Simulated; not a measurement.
# LaAgSb2 (P4/nmm): cost and accuracy of phonon frequencies, part 2 of 2

Wanted: the same phonon run on LaAgSb2 (P4/nmm) at several levels of theory.

DFT PBEsol, scalar-relativistic, plane waves, PAW (the session's first sound run).

So far. Step 4 (Tight relaxation): The largest force component left is 0.39 meV/Å and the pressure is -0.001 GPa, within the tolerances set. The cell now holds 25.55 Å³/atom. Step 5 (Phonons at this level, level PBEsol, PAW): Acoustic zeros apart, the lowest mode solved is real, 53.9 cm⁻¹. The relaxed cell has a = 4.372, c = 10.692 Å (conventional setting).

The database entry behind the starting cell differs from later determinations by our own check (an axis about 0.8 % short against later determinations), so it need not match the best structure at ambient conditions.

### 6. Relaxation at the next level

LDA is the simplest rung. It overbinds, so a smaller cell is to be expected. The cell is relaxed at this level first, starting from the base cell; the level goes from PBEsol, PAW to LDA, PAW.

This step: DFT LDA, scalar-relativistic, plane waves, PAW.

The input, input.yaml:

```yaml
crystal:
  lattice:
    - [4.3720459248, 0.0, 0.0]
    - [0.0, 4.3720459248, 0.0]
    - [0.0, 0.0, 10.6924981454]
  atoms:
    - { symbol: La, position: [0.5, 0.0, 0.7414186119] }
    - { symbol: La, position: [0.0, 0.5, 0.2585813881] }
    - { symbol: Ag, position: [0.0, 0.0, 0.0] }
    - { symbol: Ag, position: [0.5, 0.5, 0.0] }
    - { symbol: Sb, position: [0.5, 0.0, 0.1700199446] }
    - { symbol: Sb, position: [0.0, 0.5, 0.8299800554] }
    - { symbol: Sb, position: [0.0, 0.0, 0.5] }
    - { symbol: Sb, position: [0.5, 0.5, 0.5] }
kpoints:
  mp_grid: { grid: [8, 8, 4] }
hamiltonian:
  xc: lda
scf:
  occupations: { method: methfessel_paxton, width: 0.15 }
output:
  forces: true
  stress: true
  eigenvalues: true
relax:
  adjacent_minimum: "off"
  f_tol: 0.001
  max_steps: 60
  cell: { stress_tol: 0.01 }
```

On the command line:

```sh
$ dft run input.yaml --threads 16 --pin off --max-ram 61440MiB --backend cuda --events-out ev --progress --plain --runs-dir out
```

Numbers of over 12 decimals in the logs are rounded to 6 here.

Log:

```text
[...]
GPU FFT provider: cuFFT
GPU libraries: cuBLAS 13.8.1, cuFFT 12.4.0, cuSOLVER 12.3.2
[...]
Crystal: 8 atoms, lattice volume = 204.385 Å³
Basis set: ecut = 420 eV, 4035 PW (Γ)
Bands: 72, of which v1, the nominal top of the filled ones, is band 60 counted from 1 (59 counted from 0)
Symmetry: 16 space group operations
[...]
k-points: 45 of 256
[...]
- [4.337972, 0.0, 0.0]
    - [0, 4.337972, 0.0]
    - [0.0, 0.0, 10.581611]
  atoms:
    - { symbol: La, position: [0.5, 0, 0.742068] }
    - { symbol: La, position: [0, 0.5, 0.257932] }
    - { symbol: Ag, position: [0, 0, 0] }
    - { symbol: Ag, position: [0.5, 0.5, 0] }
    - { symbol: Sb, position: [0.5, 0, 0.168901] }
    - { symbol: Sb, position: [0, 0.5, 0.831099] }
    - { symbol: Sb, position: [0, 0, 0.500000] }
    - { symbol: Sb, position: [0.5, 0.5, 0.500000] }
[key lines of the parts left out:]
SCF converged after 6 iterations
Free energy (F): -52418.107351 eV
Fermi energy:    12.964406 eV
P = ⅓ Tr σ = 0.0059 GPa (0.059 kbar)
```

The job ended after 4.5 s (1 × NVIDIA GB200 with 16 threads of Arm Neoverse V2, shared host; peak memory 1.2 GiB; 27 s of CPU time).

The steps of the relaxation:

| step | energy less that of the first step (eV) | largest force component (eV/Å) | pressure (GPa) | volume (Å³) |
| --- | --- | --- | --- | --- |
| 1 | 0.0000 | 0.1741 | -2.05 | 204.38 |
| 2 | 0.0017 | 0.1060 | 2.39 | 193.89 |
| 3 | -0.0374 | 0.0131 | -0.11 | 199.43 |
| 4 | -0.0376 | 0.0019 | 0.01 | 199.12 |
| 5 | -0.0376 | 0.0003 | 0.00 | 199.12 |
| 6* | -0.0367 | 0.0003 | 0.01 | 199.12 |

Relaxation steps marked * repeat the geometry before them on a plane-wave basis chosen anew for their cell, so energy and pressure can jump there. Relaxation step 2 was tried and not accepted.

The run keeps the 16 symmetry operations that it works with, so distortions that break them were not tested.

| conventional cell, symmetrised | before | after | change |
| --- | --- | --- | --- |
| a (Å) | 4.372 | 4.338 | -0.8 % |
| b (Å) | 4.372 | 4.338 | -0.8 % |
| c (Å) | 10.692 | 10.582 | -1.0 % |
| volume (Å³/atom) | 25.55 | 24.89 | -2.6 % |

The atoms that moved most (Å, as changes of fractional coordinates times the final cell):

| atom | dx | dy | dz | length |
| --- | --- | --- | --- | --- |
| Sb5 | 0.000 | 0.000 | -0.012 | 0.012 |
| Sb6 | 0.000 | 0.000 | 0.012 | 0.012 |
| La1 | 0.000 | 0.000 | 0.007 | 0.007 |
| La2 | 0.000 | 0.000 | -0.007 | 0.007 |

Numbers from this step:

```yaml
pressure: 0.005874 GPa
volume_per_atom: 24.89 Å³
```

The volume is 24.89 Å³/atom, -2.6 % against the base level.

The cell shrank by 2.6 % in volume. From the first step to the last the energy fell by 0.037 eV, across changes of basis, and the largest move was 0.012 Å (Sb5 and 1 other atom alike).

### 7. Phonons at this level, level LDA, PAW

Phonons at this level's own cell.

The input, input.yaml:

```yaml
crystal:
  lattice:
    - [4.3379715476, 0.0, 0.0]
    - [0.0, 4.3379715476, 0.0]
    - [0.0, 0.0, 10.5816106463]
  atoms:
    - { symbol: La, position: [0.5, 0.0, 0.742068195] }
    - { symbol: La, position: [0.0, 0.5, 0.257931805] }
    - { symbol: Ag, position: [0.0, 0.0, 0.0] }
    - { symbol: Ag, position: [0.5, 0.5, 0.0] }
    - { symbol: Sb, position: [0.5, 0.0, 0.1689014161] }
    - { symbol: Sb, position: [0.0, 0.5, 0.8310985839] }
    - { symbol: Sb, position: [0.0, 0.0, 0.5] }
    - { symbol: Sb, position: [0.5, 0.5, 0.5] }
kpoints:
  mp_grid: { grid: [8, 8, 4] }
hamiltonian:
  xc: lda
scf:
  occupations: { method: methfessel_paxton, width: 0.15 }
output:
  eigenvalues: true
phonons:
  method: dfpt
```

Log:

```text
[...]
GPU FFT provider: cuFFT
GPU libraries: cuBLAS 13.8.1, cuFFT 12.4.0, cuSOLVER 12.3.2
[...]
Crystal: 8 atoms, lattice volume = 199.125 Å³
Basis set: ecut = 420 eV, 3843 PW (Γ), exchange–correlation on 60×60×144 points (8 copies of the dense FFT grid, shifted against one another)
Bands: 72, of which v1, the nominal top of the filled ones, is band 60 counted from 1 (59 counted from 0)
[...]
k-point 1: bands = [... 56 lower, 11.8028, 12.0036, 13.1363, 13.3906, 13.3906, 14.3313, 14.7278, 14.9419, ... 8 higher]
  k-point 2: bands = [... 56 lower, 11.7278, 11.8884, 13.0249, 13.4229, 13.4229, 14.3202, 14.6960, 14.9146, ... 8 higher]
  k-point 74: bands = [... 56 lower, 10.9038, 10.9038, 11.3332, 11.3332, 14.6413, 14.6413, 14.8789, 14.8789, ... 8 higher]
[...]
ASR residual: 3.957e-5 → 0.000e0 eV/Å²; symmetrization residual: 6.336e-10 eV/Å²
[...]
[key lines of the parts left out:]
SCF converged after 12 iterations
Free energy (F): -52418.107357 eV
Fermi energy:    12.964406 eV
```

Elapsed: 9.8 s, on 1 × NVIDIA GB200 with 16 threads; peak memory 5 GiB; 37 s of CPU time.

Numbers from this step:

```
sum-rule residual before enforcement                    : 3.96e-5 eV/Å²
highest optical mode at the zone centre (no LO-TO term) : 166.8 cm⁻¹
lowest optical zone-centre mode                         : 53.37 cm⁻¹
```

The highest optical mode at the zone centre (no LO-TO term) is 166.8 cm⁻¹, +5.2 cm⁻¹ against the base run, at a volume -2.6 % from the base. Acoustic zeros apart, the lowest mode solved is real, 53.4 cm⁻¹.

### 8. Outcome

| Property | Result |
| --- | --- |
| highest optical mode at the zone centre (no LO-TO term), PBEsol, PAW | 162 cm⁻¹ |
| highest optical mode at the zone centre (no LO-TO term), LDA, PAW | 167 cm⁻¹ |

Across the rungs the highest optical mode at the zone centre (no LO-TO term) spans 162 cm⁻¹ (PBEsol, PAW) to 167 cm⁻¹ (LDA, PAW), a spread of 3.2 % of the base value, while the cell spans 24.89 (LDA, PAW) to 25.55 Å³/atom (PBEsol, PAW). The lowest optical mode at Γ spans 53 cm⁻¹ (LDA, PAW) to 54 cm⁻¹ (PBEsol, PAW). With no gap, or one that is small against the smearing, the frequencies hang on the k mesh and the smearing, most of all near Kohn anomalies. Spin-orbit coupling is left out, which can matter for the heavy elements here. A phonon run warned that its eigensolver left some bands unconverged in a pass. These are harmonic frequencies at zero temperature: anharmonic shifts, linewidths and thermal expansion are left out.

[Logs are printed without paths, hosts, clocks, repeated set-up lines and the standing remarks that a program may print on its own settings, such as how far it seeks lower states.]

[Hosts, paths, dates, database ids (printed as entryN), source tags and the programs' standing remarks are cut or masked in the printed files.]
